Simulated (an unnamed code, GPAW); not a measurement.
## Accuracy in the optics of SnS2 (model structure)

Aim: to see which settings the spectrum of SnS2 (model structure) depends on. The cell was made here by substitution or stacking, whether or not such a phase is known. The cell is first relaxed with the unnamed code.

Main program and level: GPAW 26.7.0; DFT, revPBE, plane-wave PAW (GPAW data sets), scalar-relativistic, RPA, optical limit.

## Step 1: Starting point

The cell holds 3 atoms: 1 Sn and 2 S. Cell: a = 3.668 Å, b = 3.668 Å, c = 29.711 Å, α = 90.0°, β = 90.0°, γ = 90.0°. All Ge replaced by Sn in a single layer of GeS2. Vacuum lies along c. The height across the vacuum is the one that the program set for its solve, not the one typed.

## Step 2: Relaxation

The structure was built or cut out here, so it is relaxed before any spectrum is computed.

This step: DFT, revPBE, plane-wave PAW, default files, scalar-relativistic, relaxation (unnamed code).

File input.yaml:

```yaml
crystal:
  lattice:
    - [3.66805766, 0.0, 0.0]
    - [0.0, 3.66805766, 0.0]
    - [0.0, 0.0, 18.80997154]
  atoms:
    - { symbol: Sn, position: [0.0, 0.5, 0.5] }
    - { symbol: S, position: [0.0, 0.0, 0.57856416] }
    - { symbol: S, position: [0.5, 0.5, 0.42143584] }
  periodic: [true, true, false]
kpoints:
  mp_grid: { grid: [6, 6, 1] }
scf:
  occupations: { method: fermi_dirac, width: 0.05 }
hamiltonian:
  xc: revpbe
output:
  forces: true
  stress: true
relax:
  f_tol: 0.02
  max_steps: 50
  cell: {}
```

On the command line:

```bash
$ dft run input.yaml --threads 1 --pin off --max-ram 4096MiB --backend cpu --events-out ev --progress --plain --runs-dir out
```

Numbers of over 12 decimals in the logs are rounded to 6 here.

Output:

```text
[...]
F+E_penalty+E_count = -7840.47099331 eV   max|allowed force component| = 1.958e-3 eV/Å   (the final SCF, on the basis selected at the relaxed cell)
  cell:  # Å, volume = 434.3981 Å³
    - [3.823703, 0.0, 0]
    - [0.0, 3.823703, 0.0]
    - [0, 0.0, 29.711158]
  atoms:
    - { symbol: Sn, position: [0, 0.500000, 0.316547] }
    - { symbol: S, position: [0, 0.0, 0.368245] }
    - { symbol: S, position: [0.500000, 0.500000, 0.264849] }
[key lines of the parts left out:]
SCF converged after 6 iterations
Free energy (F): -7840.470993 eV
Fermi energy:    -5.351309 eV
P = ½ c Tr σ = 0.0340 N/m
```

Elapsed: 23 s, on 1 thread of Arm Neoverse V2, shared host; peak memory 0.47 GiB.

With the open boundary the program solves in a cell lengthened to 29.7 Å along the normal; volumes below are of that cell.

The steps of the relaxation:

```
step  energy less that of the first step (eV)  largest force component (eV/Å)  volume (Å³)
   1                                   0.0000                          1.4054       399.75
   2                                  -0.2035                          0.2273       415.92
   3                                  -0.2282                          0.0293       429.50
   4                                  -0.2297                          0.0033       434.40
  5*                                  -0.2314                          0.0020       434.40
```

Relaxation steps marked * repeat the geometry before them on a plane-wave basis chosen anew for their cell, so energy and pressure can jump there.

The run keeps the 8 symmetry operations that it works with, so distortions that break them were not tested.

```
cell as run  before  after  change
      a (Å)   3.668  3.824  +4.2 %
      b (Å)   3.668  3.824  +4.2 %
```

The atoms that moved most (Å, along periodic axes as changes of fractional coordinates times the final cell, across vacuum about the mean position):

```
atom     dx     dy      dz  length
  S2  0.000  0.000   0.058   0.058
  S3  0.000  0.000  -0.058   0.058
```

The relaxed structure:

```cif
data_structure
_symmetry_space_group_name_H-M 'P 1'
_symmetry_Int_Tables_number 1
_cell_length_a 3.8237
_cell_length_b 3.8237
_cell_length_c 29.7112
_cell_angle_alpha 90.000
_cell_angle_beta 90.000
_cell_angle_gamma 90.000
_cell_volume 434.40
loop_
_atom_site_label
_atom_site_type_symbol
_atom_site_fract_x
_atom_site_fract_y
_atom_site_fract_z
_atom_site_occupancy
Sn1 Sn 0.00000 0.50000 0.31655 1
S2 S 0.00000 0.00000 0.36825 1
S3 S 0.50000 0.50000 0.26485 1
```

The relaxation ends with a largest force component of 0.0020 eV/Å.

## Step 3: Ground state

First the ground state: is it a metal or has it a gap?

This step: DFT, revPBE, plane-wave PAW (GPAW data sets), scalar-relativistic, ground state (GPAW 26.7.0).

The cell differs from the one that the last finished run ended in (c 29.711 → 18.810 Å).

File gs.py:

```python
from ase import Atoms
from ase.dft.bandgap import bandgap
from gpaw import GPAW, PW, FermiDirac

atoms = Atoms(['Sn', 'S', 'S'],
              cell=[[3.823703092000, 0.000000000000, 0.000000000000],
                    [0.000000000000, 3.823703092000, 0.000000000000],
                    [0.000000000000, 0.000000000000, 18.809971540000]],
              scaled_positions=[[0.000000000000, 0.500000000000, 0.500000000000],
                                [0.000000000000, 0.000000000000, 0.581659262600],
                                [0.500000000000, 0.500000000000, 0.418340737400]],
              pbc=[True, True, False])
atoms.calc = GPAW(mode=PW(500), xc='revPBE', kpts={'size': (6, 6, 1), 'gamma': True},
                  occupations=FermiDirac(0.05), maxiter=150, txt='gs.txt')
print('energy (eV)', atoms.get_potential_energy())
print('Fermi level (eV)', atoms.calc.get_fermi_level())
print('valence electrons', atoms.calc.get_number_of_electrons())
print('gap (eV)', bandgap(atoms.calc, output=None)[0])
print('direct gap (eV)', bandgap(atoms.calc, direct=True, output=None)[0])
atoms.calc.write('gs.gpw')
```

On the command line:

```bash
$ OMP_NUM_THREADS=1 python gs.py
```

Output:

```text
__  _  _
 | _ |_)|_||  |
 |__||  | ||/\| - 26.7.0

Versions:
  Python: 3.12.14
  ASE:    3.29.0
  Numpy:  2.5.5
  Scipy:  1.18.1
  Libxc:  7.0.0

Input parameters:
  mode=PW(ecut=500.0),
  kpts=MonkhorstPack(size=(6, 6, 1), gamma=True),
  maxiter=150,
  occupations=Occupations(name='fermi-dirac', width=0.05, fixmagmom=False),
  xc=XC(name='revPBE')

Diagonalizing LCAO Hamiltonian
Converting LCAO to pw mode
[...]
|         15 |         2.639 |     0.000 |
|         16 |         2.639 |     0.000 |

Gap: 1.434 eV
Transition (v -> c):
  (s=0, k=3, n=12, [0.00, 0.50, 0.00]) -> (s=0, k=0, n=13, [0.00, 0.00, 0.00])
Direct/indirect transitions are different
Direct gap: 1.688 eV
Transition at: (s=0, k=0, n=12, [0.00, 0.00, 0.00])
vacuum-level: 2.768  # V

--- standard output ---
energy (eV) -12.458144
Fermi level (eV) -2.585278
valence electrons 26.0
gap (eV) 1.433553
direct gap (eV) 1.688430
[key lines of the parts left out:]
Converged in 10 steps
Free energy:     -12.458144
dipole moment: (-25.023784, -12.288822, 0.000014)  # |e|*Ang
```

Numbers from this step:

- energy: -12.46 eV
- Fermi energy: -2.585 eV
- gap on the k-mesh: 1.434 eV
- direct gap on the mesh: 1.688 eV
- electrons: 26

There is a gap, 1.43 eV on this mesh (points off the mesh can give less), so no carriers' term is needed.

## Step 4: Bands for the response

The response needs many more empty bands than the density does.

This step: DFT, revPBE, plane-wave PAW (GPAW data sets), scalar-relativistic, bands at fixed density (GPAW 26.7.0).

File nscf.py:

```python
from ase.dft.bandgap import bandgap
from gpaw import GPAW, FermiDirac

calc = GPAW('gs.gpw').fixed_density(kpts={'size': (18, 18, 1), 'gamma': True}, nbands=61, convergence={'bands': 55},
                                    occupations=FermiDirac(0.001), txt='nscf.txt')
print('gap (eV)', bandgap(calc, output=None)[0])
print('direct gap (eV)', bandgap(calc, direct=True, output=None)[0])
print('top band over the Fermi level (eV)', min(calc.get_eigenvalues(kpt=k)[54] for k in range(len(calc.get_ibz_k_points()))) - calc.get_fermi_level())
calc.write('full.gpw', mode='all')
```

On the command line:

```bash
$ OMP_NUM_THREADS=1 python nscf.py
```

Output:

```text
Diagonalizing LCAO Hamiltonian
Converting LCAO to pw mode
convergence criteria:
- Maximum integral of absolute [eigenst]ate change: 4e-08 eV^2 / valence electron
maximum number of iterations: 150

SCF iterations
|iter     |      energy | eigst |  dens |
|iter:   1||             | +3.63 |       |
|iter:   2||             | +2.21 |       |
|iter:   3||             | +1.28 |       |
[...]
|iter:  13||             | -6.67 |       |
|iter:  14||             | -7.13 |       |
|iter:  15||             | -7.51c|       |
SCF steps: 15
  __  _  _
 | _ |_)|_||  |
 |__||  | ||/\| - 26.7.0

Versions:
  Python: 3.12.14
  ASE:    3.29.0
  Numpy:  2.5.5
  Scipy:  1.18.1
  Libxc:  7.0.0

Input parameters:
  mode=PW(ecut=500.0),
  convergence={'bands': 55},
  gpts=array([20, 20, 98]),
  kpts=MonkhorstPack(size=(18, 18, 1), gamma=True),
  maxiter=150,
  nbands=61,
  occupations=Occupations(name='fermi-dirac', width=0.001, fixmagmom=False),
  parallel={},
  xc=XC(name='revPBE')

--- standard output ---
gap (eV) 1.433553
direct gap (eV) 1.688430
top band over the Fermi level (eV) 17.237032174259
```

## Step 5: Dielectric function, RPA

Local fields let the induced charge screen the field inside the cell, which as a rule lowers ε, most along directions where the density is uneven.

This step: DFT, revPBE, plane-wave PAW (GPAW data sets), scalar-relativistic, RPA, optical limit (GPAW 26.7.0).

File df.py:

```python
from gpaw.response.df import DielectricFunction

df = DielectricFunction('full.gpw', frequencies={'type': 'nonlinear', 'domega0': 0.03, 'omega2': 8},
                        ecut=50,
                        eta=0.2,
                        nbands=55,
                        truncation='2D',
                        txt='df.txt')
for direction in ['x', 'z']:
    df.get_polarizability(xc='RPA', direction=direction, filename=f'df_{direction}.csv')
```

On the command line:

```bash
$ OMP_NUM_THREADS=1 python df.py
```

Output:

```text
Using integrator: PointIntegrator
NonLinearFrequencyDescriptor(from 0.000 to 41.107 eV, 439 points)
Nonperiodic BCs:  [False False  True]
Using integrator: PointIntegrator
NonLinearFrequencyDescriptor(from 0.000 to 41.107 eV, 439 points)
Nonperiodic BCs:  [False False  True]

Calculating chi0 body with:
    Ground state adapter containing:
    Number of spins: 1
    Number of kpoints: 324
    Number of irreducible kpoints: 100
    Number of completely occupied states: 13
    Number of partially occupied states: 13

    Linear response parametrization:
    q_c: [0.0, 0.0, 0.0]
[...]
Calculating chi0 optical extensions with:
    Ground state adapter containing:
    Number of spins: 1
    Number of kpoints: 324
    Number of irreducible kpoints: 100
    Number of completely occupied states: 13
    Number of partially occupied states: 13

    Linear response parametrization:
    Number of frequency points: 439
    Planewave cutoff: 50.0
    Number of bands: 55
    Number of planewaves: 201
    Broadening (eta): 0.2
Integrating chi0 head and wings.

Symmetries of q_c:
    Direct symmetries (Uq -> q): 4
    Indirect symmetries (TUq -> q): 4
In total 8 allowed symmetries.

100 groups of equivalent kpoints. 69.135802% reduction.

Integral kind: spectral function wings
```

Read-outs, printed or worked out from the files:

- static polarisability along x: 2.026 Å
- strongest absorbance peak: 5.196 eV
- peak absorbance: 9.320 %

The absorbance of the free sheet, E ∥ x has structure finer than the step of the table below, so its rows give means over 0.5 eV, whole bins alone (the curve runs from 0 to 17.2 eV). Peaks (eV: height): 4.20: 8.61, 5.17: 9.31, 8.09: 8.14.

Values under the direct gap are tails of Lorentzian lines. Table of absorbance of the free sheet, E ∥ x by photon energy; means over each step:

```
photon energy (eV)  absorbance of the free sheet, E ∥ x (%)
               0.5                                  0.00880
               1.0                                   0.0448
               1.5                                    0.247
               2.0                                    0.830
               2.5                                    0.706
               3.0                                     1.07
               3.5                                     2.51
               4.0                                     7.41
               4.5                                     6.76
               5.0                                     8.84
               5.5                                     8.79
               6.0                                     6.92
               6.5                                     7.16
               7.0                                     7.45
               7.5                                     7.59
               8.0                                     7.91
               8.5                                     7.59
               9.0                                     6.81
               9.5                                     6.76
              10.0                                     5.64
              10.5                                     5.04
              11.0                                     5.68
              11.5                                     5.88
              12.0                                     5.43
              12.5                                     4.35
              13.0                                     3.60
              13.5                                     3.12
              14.0                                     2.81
              14.5                                     2.64
              15.0                                     2.88
              15.5                                     3.26
              16.0                                     2.91
              16.5                                     2.85
```

## Step 6: Fewer bands

Transitions reach only as high as the empty bands summed, and the bands left out also lower the static response.

df.py: that of step 5 with these lines changed.

```diff
@@ -5,6 +5,6 @@
                         eta=0.2,
-                        nbands=55,
+                        nbands=27,
                         truncation='2D',
                         txt='df.txt')
-for direction in ['x', 'z']:
+for direction in ['x']:
     df.get_polarizability(xc='RPA', direction=direction, filename=f'df_{direction}.csv')
```

On the command line:

```bash
$ OMP_NUM_THREADS=1 python df.py
```

Output:

```text
Using integrator: PointIntegrator
NonLinearFrequencyDescriptor(from 0.000 to 33.644 eV, 410 points)
Nonperiodic BCs:  [False False  True]
Using integrator: PointIntegrator
NonLinearFrequencyDescriptor(from 0.000 to 33.644 eV, 410 points)
Nonperiodic BCs:  [False False  True]

Calculating chi0 body with:
    Ground state adapter containing:
    Number of spins: 1
    Number of kpoints: 324
    Number of irreducible kpoints: 100
    Number of completely occupied states: 13
    Number of partially occupied states: 13

    Linear response parametrization:
    q_c: [0.0, 0.0, 0.0]
[...]
Calculating chi0 optical extensions with:
    Ground state adapter containing:
    Number of spins: 1
    Number of kpoints: 324
    Number of irreducible kpoints: 100
    Number of completely occupied states: 13
    Number of partially occupied states: 13

    Linear response parametrization:
    Number of frequency points: 410
    Planewave cutoff: 50.0
    Number of bands: 27
    Number of planewaves: 201
    Broadening (eta): 0.2
Integrating chi0 head and wings.

Symmetries of q_c:
    Direct symmetries (Uq -> q): 4
    Indirect symmetries (TUq -> q): 4
In total 8 allowed symmetries.

100 groups of equivalent kpoints. 69.135802% reduction.

Integral kind: spectral function wings
```

This step gave:

```
static polarisability along x : 1.996 Å
strongest absorbance peak     : 5.217 eV
peak absorbance               : 9.170 %
```

The runs together. Absorbance of the free sheet against photon energy; read off at these points:

```
photon energy (eV)  base run (%)  fewer bands (%)
              0.00             0                0
              0.50       0.00786          0.00776
              1.00        0.0412           0.0406
              1.50         0.205            0.202
              2.00         0.918            0.907
              2.50         0.686            0.677
              3.00          1.07             1.05
              3.50          2.24             2.21
              4.00          7.93             7.83
              4.20          8.61             8.52
              4.50          6.00             5.88
              5.00          8.98             8.61
              5.17          9.31             9.11
              5.22          9.31             9.17
              5.50          8.57             8.39
              6.00          6.65             6.84
              6.50          7.28                -
              7.00          7.32                -
              7.50          7.70                -
              8.00          8.08                -
              8.09          8.14                -
              8.50          7.65                -
              9.00          6.70                -
              9.50          6.79                -
             10.00          5.59                -
             10.50          4.92                -
             11.00          5.69                -
             11.40          5.98                -
             11.50          5.90                -
             12.00          5.45                -
             12.50          4.36                -
             13.00          3.66                -
             13.50          3.11                -
             14.00          2.81                -
             14.50          2.62                -
             15.00          2.84                -
             15.44          3.39                -
             15.50          3.33                -
             16.00          2.90                -
             16.50          2.87                -
             17.00          2.64                -
```

The static polarisability goes from 2.03 to 2.00 Å.

(Part 1 of 2 ends here.)

[Machine, clock and banner lines and Python warnings are left out of the logs.]

[Logs are printed without paths, hosts, clocks, repeated set-up lines and the standing remarks that a program may print on its own settings, such as how far it seeks lower states.]

[Hosts, paths, dates, database ids (printed as entryN), source tags and the programs' standing remarks are cut or masked in the printed files.]
